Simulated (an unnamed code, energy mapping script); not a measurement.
# EuGe3Rh: energy mapping under PBE+U (6 eV)

Wanted: the magnetic order of EuGe3Rh, its couplings and an estimate of its ordering temperature, by PBE+U (6 eV).

Main program and level: unnamed code; PBE with U = 6 eV on Eu f, ortho-atomic projectors; plane waves, U on orthogonalised atomic orbitals unless named otherwise, collinear spin, no spin–orbit coupling.

Report form: the programs' logs are mostly left out.

### 1. Set-up

The structure is tetragonal, space group I4mm (No. 107). The conventional cell has a = 4.410 Å, b = 4.410 Å, c = 10.070 Å, α = 90.00°, β = 90.00°, γ = 90.00°. Nearest to Eu lie 12 Ge at 3.23 to 3.41 Å and 5 Rh at 3.48 to 3.49 Å. Nearest to Ge lie 2 Rh at 2.44 Å and 6 Ge at 2.72 to 3.12 Å and 4 Eu at 3.29 to 3.41 Å. Nearest to Ge lie 1 Rh at 2.39 Å and 4 Ge at 2.72 Å and 4 Eu at 3.23 Å. Rh has 5 Ge at 2.39 to 2.44 Å and 5 Eu at 3.48 to 3.49 Å nearest. Farther neighbours are not listed.

The cell comes from a database of computed structures, and need not be the one that the compound takes in experiment.

The U corrects the self-interaction that lets semilocal functionals spread d and f electrons too far. Its value here is typed, not computed.

### 2. Order 1: parallel, cell A of 10 atoms

Each cell gets its own parallel run on the same mesh, so that most of the mesh error cancels in the differences.

Input file input.yaml:

```yaml
crystal:
  lattice:
    - [4.40983394, 0.0, 0.0]
    - [2.20491697, -2.20491697, -5.03500191]
    - [2.20491697, 6.61475091, -5.03500191]
  atoms:
    - { symbol: Eu, position: [0.00195683, 0.997064755, 0.999021585], spin: 7.0 }
    - { symbol: Eu, position: [0.00195683, 0.497064755, 0.499021585], spin: 7.0 }
    - { symbol: Ge, position: [0.74426867, 0.633596995, 0.877865665] }
    - { symbol: Ge, position: [0.74426867, 0.133596995, 0.377865665] }
    - { symbol: Ge, position: [0.24426867, 0.383596995, 0.127865665] }
    - { symbol: Ge, position: [0.24426867, 0.883596995, 0.627865665] }
    - { symbol: Ge, position: [0.58653914, 0.12019129, 0.70673043] }
    - { symbol: Ge, position: [0.58653914, 0.62019129, 0.20673043] }
    - { symbol: Rh, position: [0.3487667, 0.47684995, 0.82561665] }
    - { symbol: Rh, position: [0.3487667, 0.97684995, 0.32561665] }
magnetization:
  spin_polarized: true
kpoints:
  mp_grid: { grid: [11, 11, 11] }
hamiltonian:
  xc: pbe
  hubbard:
    sites:
      - { species: Eu, l: f, u_eff: 6.0 }
      - { site: 0, l: f, u_eff: 6.0, starting_ns: [{ spin: up, occupation_matrix: eu1_major }, { spin: down, occupation_matrix: eu1_minor }] }
      - { site: 1, l: f, u_eff: 6.0, starting_ns: [{ spin: up, occupation_matrix: eu1_major }, { spin: down, occupation_matrix: eu1_minor }] }
    projectors: ortho-atomic
    occupation_matrices:
      eu1_major:
        matrix:
          - [0.987, 0.0, 0.0, 0.0, 0.0, 0.0, 0.0]
          - [0.0, 0.991, 0.0, 0.0, 0.0, -0.003, 0.0]
          - [0.0, 0.0, 0.991, 0.0, 0.0, 0.0, 0.003]
          - [0.0, 0.0, 0.0, 0.991, 0.0, 0.0, 0.0]
          - [0.0, 0.0, 0.0, 0.0, 0.986, 0.0, 0.0]
          - [0.0, -0.003, 0.0, 0.0, 0.0, 0.99, 0.0]
          - [0.0, 0.0, 0.003, 0.0, 0.0, 0.0, 0.99]
      eu1_minor:
        matrix:
          - [0.002, 0.0, 0.0, 0.0, 0.0, 0.0, 0.0]
          - [0.0, 0.001, 0.0, 0.0, 0.0, 0.0, 0.0]
          - [0.0, 0.0, 0.001, 0.0, 0.0, 0.0, 0.0]
          - [0.0, 0.0, 0.0, 0.002, 0.0, 0.0, 0.0]
          - [0.0, 0.0, 0.0, 0.0, 0.002, 0.0, 0.0]
          - [0.0, 0.0, 0.0, 0.0, 0.0, 0.001, 0.0]
          - [0.0, 0.0, 0.0, 0.0, 0.0, 0.0, 0.001]
scf:
  occupations: { method: fermi_dirac, width: 0.1 }
output:
  eigenvalues: true
```

Launch:

```console
$ dft run input.yaml --threads 8 --pin off --max-ram 61440MiB --backend cuda --events-out ev --progress --plain --runs-dir out --max-vram 78GiB
```

Elapsed: 26 s, on 1 × NVIDIA GB200 with 8 threads of Arm Neoverse V2, shared host; peak memory 3.8 GiB; 2.6 min of CPU time.

Spin moment in the sphere by atom:

| atom | spin moment in the sphere (μB) |
| --- | --- |
| Eu1 | 6.90 |
| Eu2 | 6.90 |
| Ge3 | -0.01 |
| Ge4 | -0.01 |
| Ge5 | -0.01 |
| Ge6 | -0.01 |
| Ge7 | -0.01 |
| Ge8 | -0.01 |
| Rh9 | -0.03 |
| Rh10 | -0.03 |

The run ends ferromagnetic.

### 3. Compensated +− start in cell A (10 atoms)

This order reverses 2 of the 4 neighbours at 4.41 Å, 4 of the 8 neighbours at 5.92 Å and 4 of the 4 neighbours at 6.24 Å, counted for an average magnetic atom.

input.yaml, as its differences from that of step 2:

```diff
@@ -7,3 +7,3 @@
     - { symbol: Eu, position: [0.00195683, 0.997064755, 0.999021585], spin: 7.0 }
-    - { symbol: Eu, position: [0.00195683, 0.497064755, 0.499021585], spin: 7.0 }
+    - { symbol: Eu, position: [0.00195683, 0.497064755, 0.499021585], spin: -7.0 }
     - { symbol: Ge, position: [0.74426867, 0.633596995, 0.877865665] }
@@ -26,3 +26,3 @@
       - { site: 0, l: f, u_eff: 6.0, starting_ns: [{ spin: up, occupation_matrix: eu1_major }, { spin: down, occupation_matrix: eu1_minor }] }
-      - { site: 1, l: f, u_eff: 6.0, starting_ns: [{ spin: up, occupation_matrix: eu1_major }, { spin: down, occupation_matrix: eu1_minor }] }
+      - { site: 1, l: f, u_eff: 6.0, starting_ns: [{ spin: up, occupation_matrix: eu1_minor }, { spin: down, occupation_matrix: eu1_major }] }
     projectors: ortho-atomic
```

Wall time 35 s (1 × NVIDIA GB200 with 8 threads); peak memory 3.9 GiB.

Spin moment in the sphere by atom:

| atom | spin moment in the sphere (μB) |
| --- | --- |
| Eu1 | 6.90 |
| Eu2 | -6.90 |
| Ge3 | 0.00 |
| Ge4 | 0.00 |
| Ge5 | 0.00 |
| Ge6 | 0.00 |
| Ge7 | 0.00 |
| Ge8 | 0.00 |
| Rh9 | 0.00 |
| Rh10 | 0.00 |

The run ends antiferromagnetic, 2.51 meV a magnetic atom below the parallel order of its cell (energies taken at zero occupation width, not the printed F).

### 4. Parallel start in cell B (10 atoms)

A new cell needs its own zero of energy.

This run holds the same structure in another cell (b 5.922 → 4.410 Å, c 8.600 → 10.070 Å, α 72.1 → 90.0°, β 75.1 → 90.0°, γ 68.1 → 90.0°).

Input file input.yaml:

```yaml
crystal:
  lattice:
    - [0.0, -4.40983394, 0.0]
    - [-4.40983394, 0.0, 0.0]
    - [0.0, 0.0, -10.07000382]
  atoms:
    - { symbol: Eu, position: [0.5, 0.5, 0.49804317], spin: 7.0 }
    - { symbol: Eu, position: [0.0, 0.0, 0.99804317], spin: 7.0 }
    - { symbol: Ge, position: [0.5, 0.0, 0.25573133] }
    - { symbol: Ge, position: [0.0, 0.5, 0.75573133] }
    - { symbol: Ge, position: [0.0, 0.5, 0.25573133] }
    - { symbol: Ge, position: [0.5, 0.0, 0.75573133] }
    - { symbol: Ge, position: [0.5, 0.5, 0.91346086] }
    - { symbol: Ge, position: [0.0, 0.0, 0.41346086] }
    - { symbol: Rh, position: [0.5, 0.5, 0.1512333] }
    - { symbol: Rh, position: [0.0, 0.0, 0.6512333] }
magnetization:
  spin_polarized: true
kpoints:
  mp_grid: { grid: [10, 10, 5] }
hamiltonian:
  xc: pbe
  hubbard:
    sites:
      - { species: Eu, l: f, u_eff: 6.0 }
      - { site: 0, l: f, u_eff: 6.0, starting_ns: [{ spin: up, occupation_matrix: eu1_major }, { spin: down, occupation_matrix: eu1_minor }] }
      - { site: 1, l: f, u_eff: 6.0, starting_ns: [{ spin: up, occupation_matrix: eu1_major }, { spin: down, occupation_matrix: eu1_minor }] }
    projectors: ortho-atomic
    occupation_matrices:
      eu1_major:
        matrix:
          - [0.987, 0.0, 0.0, 0.0, 0.0, 0.0, 0.0]
          - [0.0, 0.991, 0.0, 0.0, 0.0, -0.003, 0.0]
          - [0.0, 0.0, 0.991, 0.0, 0.0, 0.0, 0.003]
          - [0.0, 0.0, 0.0, 0.991, 0.0, 0.0, 0.0]
          - [0.0, 0.0, 0.0, 0.0, 0.986, 0.0, 0.0]
          - [0.0, -0.003, 0.0, 0.0, 0.0, 0.99, 0.0]
          - [0.0, 0.0, 0.003, 0.0, 0.0, 0.0, 0.99]
      eu1_minor:
        matrix:
          - [0.002, 0.0, 0.0, 0.0, 0.0, 0.0, 0.0]
          - [0.0, 0.001, 0.0, 0.0, 0.0, 0.0, 0.0]
          - [0.0, 0.0, 0.001, 0.0, 0.0, 0.0, 0.0]
          - [0.0, 0.0, 0.0, 0.002, 0.0, 0.0, 0.0]
          - [0.0, 0.0, 0.0, 0.0, 0.002, 0.0, 0.0]
          - [0.0, 0.0, 0.0, 0.0, 0.0, 0.001, 0.0]
          - [0.0, 0.0, 0.0, 0.0, 0.0, 0.0, 0.001]
scf:
  occupations: { method: fermi_dirac, width: 0.1 }
output:
  eigenvalues: true
```

Wall time 3.2 s (1 × NVIDIA GB200 with 8 threads); peak memory 1.7 GiB; 8 s of CPU time.

The run ends ferromagnetic. For each magnetic atom its energy differs from the parallel run of the first cell by -1.69 meV, an error that one common reference would have brought in.

### 5. Order 4: compensated +−, cell B of 10 atoms

This order reverses 0 of the 4 neighbours at 4.41 Å, 8 of the 8 neighbours at 5.92 Å and 0 of the 4 neighbours at 6.24 Å, counted for an average magnetic atom.

input.yaml, as its differences from that of step 4:

```diff
@@ -7,3 +7,3 @@
     - { symbol: Eu, position: [0.5, 0.5, 0.49804317], spin: 7.0 }
-    - { symbol: Eu, position: [0.0, 0.0, 0.99804317], spin: 7.0 }
+    - { symbol: Eu, position: [0.0, 0.0, 0.99804317], spin: -7.0 }
     - { symbol: Ge, position: [0.5, 0.0, 0.25573133] }
@@ -26,3 +26,3 @@
       - { site: 0, l: f, u_eff: 6.0, starting_ns: [{ spin: up, occupation_matrix: eu1_major }, { spin: down, occupation_matrix: eu1_minor }] }
-      - { site: 1, l: f, u_eff: 6.0, starting_ns: [{ spin: up, occupation_matrix: eu1_major }, { spin: down, occupation_matrix: eu1_minor }] }
+      - { site: 1, l: f, u_eff: 6.0, starting_ns: [{ spin: up, occupation_matrix: eu1_minor }, { spin: down, occupation_matrix: eu1_major }] }
     projectors: ortho-atomic
```

Run time: 2.9 s. Hardware: 1 × NVIDIA GB200 with 8 threads; peak memory 1.6 GiB; 8.3 s of CPU time.

The run ends antiferromagnetic, 2.70 meV a magnetic atom below the parallel order of its cell (energies taken at zero occupation width, not the printed F).

### 6. Order 5: parallel, cell C of 10 atoms

This run holds the same structure in another cell (a 4.410 → 5.922 Å, b 4.410 → 5.922 Å, c 10.070 → 6.236 Å, γ 90.0 → 116.5°).

Input file input.yaml:

```yaml
crystal:
  lattice:
    - [2.20491697, -2.20491697, -5.03500191]
    - [2.20491697, -2.20491697, 5.03500191]
    - [-4.40983394, -4.40983394, 0.0]
  atoms:
    - { symbol: Eu, position: [0.49804317, 0.50195683, 0.5], spin: 7.0 }
    - { symbol: Eu, position: [0.99804317, 0.00195683, 0.0], spin: 7.0 }
    - { symbol: Ge, position: [0.50573133, 0.99426867, 0.25] }
    - { symbol: Ge, position: [0.00573133, 0.49426867, 0.75] }
    - { symbol: Ge, position: [0.00573133, 0.49426867, 0.25] }
    - { symbol: Ge, position: [0.50573133, 0.99426867, 0.75] }
    - { symbol: Ge, position: [0.91346086, 0.08653914, 0.5] }
    - { symbol: Ge, position: [0.41346086, 0.58653914, 0.0] }
    - { symbol: Rh, position: [0.1512333, 0.8487667, 0.5] }
    - { symbol: Rh, position: [0.6512333, 0.3487667, 0.0] }
magnetization:
  spin_polarized: true
kpoints:
  mp_grid: { grid: [8, 8, 7] }
hamiltonian:
  xc: pbe
  hubbard:
    sites:
      - { species: Eu, l: f, u_eff: 6.0 }
      - { site: 0, l: f, u_eff: 6.0, starting_ns: [{ spin: up, occupation_matrix: eu1_major }, { spin: down, occupation_matrix: eu1_minor }] }
      - { site: 1, l: f, u_eff: 6.0, starting_ns: [{ spin: up, occupation_matrix: eu1_major }, { spin: down, occupation_matrix: eu1_minor }] }
    projectors: ortho-atomic
    occupation_matrices:
      eu1_major:
        matrix:
          - [0.987, 0.0, 0.0, 0.0, 0.0, 0.0, 0.0]
          - [0.0, 0.991, 0.0, 0.0, 0.0, -0.003, 0.0]
          - [0.0, 0.0, 0.991, 0.0, 0.0, 0.0, 0.003]
          - [0.0, 0.0, 0.0, 0.991, 0.0, 0.0, 0.0]
          - [0.0, 0.0, 0.0, 0.0, 0.986, 0.0, 0.0]
          - [0.0, -0.003, 0.0, 0.0, 0.0, 0.99, 0.0]
          - [0.0, 0.0, 0.003, 0.0, 0.0, 0.0, 0.99]
      eu1_minor:
        matrix:
          - [0.002, 0.0, 0.0, 0.0, 0.0, 0.0, 0.0]
          - [0.0, 0.001, 0.0, 0.0, 0.0, 0.0, 0.0]
          - [0.0, 0.0, 0.001, 0.0, 0.0, 0.0, 0.0]
          - [0.0, 0.0, 0.0, 0.002, 0.0, 0.0, 0.0]
          - [0.0, 0.0, 0.0, 0.0, 0.002, 0.0, 0.0]
          - [0.0, 0.0, 0.0, 0.0, 0.0, 0.001, 0.0]
          - [0.0, 0.0, 0.0, 0.0, 0.0, 0.0, 0.001]
scf:
  occupations: { method: fermi_dirac, width: 0.1 }
output:
  eigenvalues: true
```

The job ended after 6.6 s (1 × NVIDIA GB200 with 8 threads; peak memory 1.7 GiB; 37 s of CPU time).

The run ends ferromagnetic. For each magnetic atom its energy differs from the parallel run of the first cell by 0.61 meV, an error that one common reference would have brought in.

### 7. Compensated +− start in cell C (10 atoms)

This order reverses 4 of the 4 neighbours at 4.41 Å, 4 of the 8 neighbours at 5.92 Å and 0 of the 4 neighbours at 6.24 Å, counted for an average magnetic atom.

input.yaml, as its differences from that of step 6:

```diff
@@ -7,3 +7,3 @@
     - { symbol: Eu, position: [0.49804317, 0.50195683, 0.5], spin: 7.0 }
-    - { symbol: Eu, position: [0.99804317, 0.00195683, 0.0], spin: 7.0 }
+    - { symbol: Eu, position: [0.99804317, 0.00195683, 0.0], spin: -7.0 }
     - { symbol: Ge, position: [0.50573133, 0.99426867, 0.25] }
@@ -26,3 +26,3 @@
       - { site: 0, l: f, u_eff: 6.0, starting_ns: [{ spin: up, occupation_matrix: eu1_major }, { spin: down, occupation_matrix: eu1_minor }] }
-      - { site: 1, l: f, u_eff: 6.0, starting_ns: [{ spin: up, occupation_matrix: eu1_major }, { spin: down, occupation_matrix: eu1_minor }] }
+      - { site: 1, l: f, u_eff: 6.0, starting_ns: [{ spin: up, occupation_matrix: eu1_minor }, { spin: down, occupation_matrix: eu1_major }] }
     projectors: ortho-atomic
```

The job ended after 6.9 s (1 × NVIDIA GB200 with 8 threads; peak memory 1.7 GiB).

The run ends antiferromagnetic, 2.27 meV a magnetic atom below the parallel order of its cell (energies taken at zero occupation width, not the printed F).

### 8. Order 7: parallel, cell D of 15 atoms

Input file input.yaml:

```yaml
crystal:
  lattice:
    - [0.0, -4.40983394, 0.0]
    - [-4.40983394, 0.0, 0.0]
    - [2.20491697, 2.20491697, -15.10500573]
  atoms:
    - { symbol: Eu, position: [0.66601439, 0.66601439, 0.33202878], spin: 7.0 }
    - { symbol: Eu, position: [0.332681057, 0.332681057, 0.665362113], spin: 7.0 }
    - { symbol: Eu, position: [0.999347723, 0.999347723, 0.998695447], spin: 7.0 }
    - { symbol: Ge, position: [0.585243777, 0.085243777, 0.170487553] }
    - { symbol: Ge, position: [0.251910443, 0.751910443, 0.503820887] }
    - { symbol: Ge, position: [0.91857711, 0.41857711, 0.83715422] }
    - { symbol: Ge, position: [0.085243777, 0.585243777, 0.170487553] }
    - { symbol: Ge, position: [0.751910443, 0.251910443, 0.503820887] }
    - { symbol: Ge, position: [0.41857711, 0.91857711, 0.83715422] }
    - { symbol: Ge, position: [0.47115362, 0.47115362, 0.94230724] }
    - { symbol: Ge, position: [0.137820287, 0.137820287, 0.275640573] }
    - { symbol: Ge, position: [0.804486953, 0.804486953, 0.608973907] }
    - { symbol: Rh, position: [0.5504111, 0.5504111, 0.1008222] }
    - { symbol: Rh, position: [0.217077767, 0.217077767, 0.434155533] }
    - { symbol: Rh, position: [0.883744433, 0.883744433, 0.767488867] }
magnetization:
  spin_polarized: true
kpoints:
  mp_grid: { grid: [10, 10, 10] }
hamiltonian:
  xc: pbe
  hubbard:
    sites:
      - { species: Eu, l: f, u_eff: 6.0 }
      - { site: 0, l: f, u_eff: 6.0, starting_ns: [{ spin: up, occupation_matrix: eu1_major }, { spin: down, occupation_matrix: eu1_minor }] }
      - { site: 1, l: f, u_eff: 6.0, starting_ns: [{ spin: up, occupation_matrix: eu1_major }, { spin: down, occupation_matrix: eu1_minor }] }
      - { site: 2, l: f, u_eff: 6.0, starting_ns: [{ spin: up, occupation_matrix: eu1_major }, { spin: down, occupation_matrix: eu1_minor }] }
    projectors: ortho-atomic
    occupation_matrices:
      eu1_major:
        matrix:
          - [0.987, 0.0, 0.0, 0.0, 0.0, 0.0, 0.0]
          - [0.0, 0.991, 0.0, 0.0, 0.0, -0.003, 0.0]
          - [0.0, 0.0, 0.991, 0.0, 0.0, 0.0, 0.003]
          - [0.0, 0.0, 0.0, 0.991, 0.0, 0.0, 0.0]
          - [0.0, 0.0, 0.0, 0.0, 0.986, 0.0, 0.0]
          - [0.0, -0.003, 0.0, 0.0, 0.0, 0.99, 0.0]
          - [0.0, 0.0, 0.003, 0.0, 0.0, 0.0, 0.99]
      eu1_minor:
        matrix:
          - [0.002, 0.0, 0.0, 0.0, 0.0, 0.0, 0.0]
          - [0.0, 0.001, 0.0, 0.0, 0.0, 0.0, 0.0]
          - [0.0, 0.0, 0.001, 0.0, 0.0, 0.0, 0.0]
          - [0.0, 0.0, 0.0, 0.002, 0.0, 0.0, 0.0]
          - [0.0, 0.0, 0.0, 0.0, 0.002, 0.0, 0.0]
          - [0.0, 0.0, 0.0, 0.0, 0.0, 0.001, 0.0]
          - [0.0, 0.0, 0.0, 0.0, 0.0, 0.0, 0.001]
scf:
  occupations: { method: fermi_dirac, width: 0.1 }
output:
  eigenvalues: true
```

Wall time 11 s (1 × NVIDIA GB200 with 8 threads); peak memory 2.8 GiB; 61 s of CPU time.

The run ends ferromagnetic. For each magnetic atom its energy differs from the parallel run of the first cell by -1.27 meV, an error that one common reference would have brought in.

### 9. Uncompensated ++− start in cell D (15 atoms)

This order reverses 0 of the 4 neighbours at 4.41 Å, 5.33 of the 8 neighbours at 5.92 Å and 0 of the 4 neighbours at 6.24 Å, counted for an average magnetic atom.

input.yaml, as its differences from that of step 8:

```diff
@@ -8,3 +8,3 @@
     - { symbol: Eu, position: [0.332681057, 0.332681057, 0.665362113], spin: 7.0 }
-    - { symbol: Eu, position: [0.999347723, 0.999347723, 0.998695447], spin: 7.0 }
+    - { symbol: Eu, position: [0.999347723, 0.999347723, 0.998695447], spin: -7.0 }
     - { symbol: Ge, position: [0.585243777, 0.085243777, 0.170487553] }
@@ -32,3 +32,3 @@
       - { site: 1, l: f, u_eff: 6.0, starting_ns: [{ spin: up, occupation_matrix: eu1_major }, { spin: down, occupation_matrix: eu1_minor }] }
-      - { site: 2, l: f, u_eff: 6.0, starting_ns: [{ spin: up, occupation_matrix: eu1_major }, { spin: down, occupation_matrix: eu1_minor }] }
+      - { site: 2, l: f, u_eff: 6.0, starting_ns: [{ spin: up, occupation_matrix: eu1_minor }, { spin: down, occupation_matrix: eu1_major }] }
     projectors: ortho-atomic
```

It took 10 s on 1 × NVIDIA GB200 with 8 threads; peak memory 2.8 GiB; 61 s of CPU time.

The run ends ferrimagnetic, 2.01 meV a magnetic atom below the parallel order of its cell (energies taken at zero occupation width, not the printed F).

[end of part 1 of 2]

[Logs and program files are shortened in this print: banners, set-up blocks, solver, clock and traceback lines can be left out without a mark of their own.]

[Logs are printed without paths, hosts, clocks, repeated set-up lines and the standing remarks that a program may print on its own settings, such as how far it seeks lower states.]

[Hosts, paths, dates, database ids (printed as entryN), source tags and the programs' standing remarks are cut or masked in the printed files.]

[Where a cell is said to come from a database of computed structures, the database is the Materials Project.]
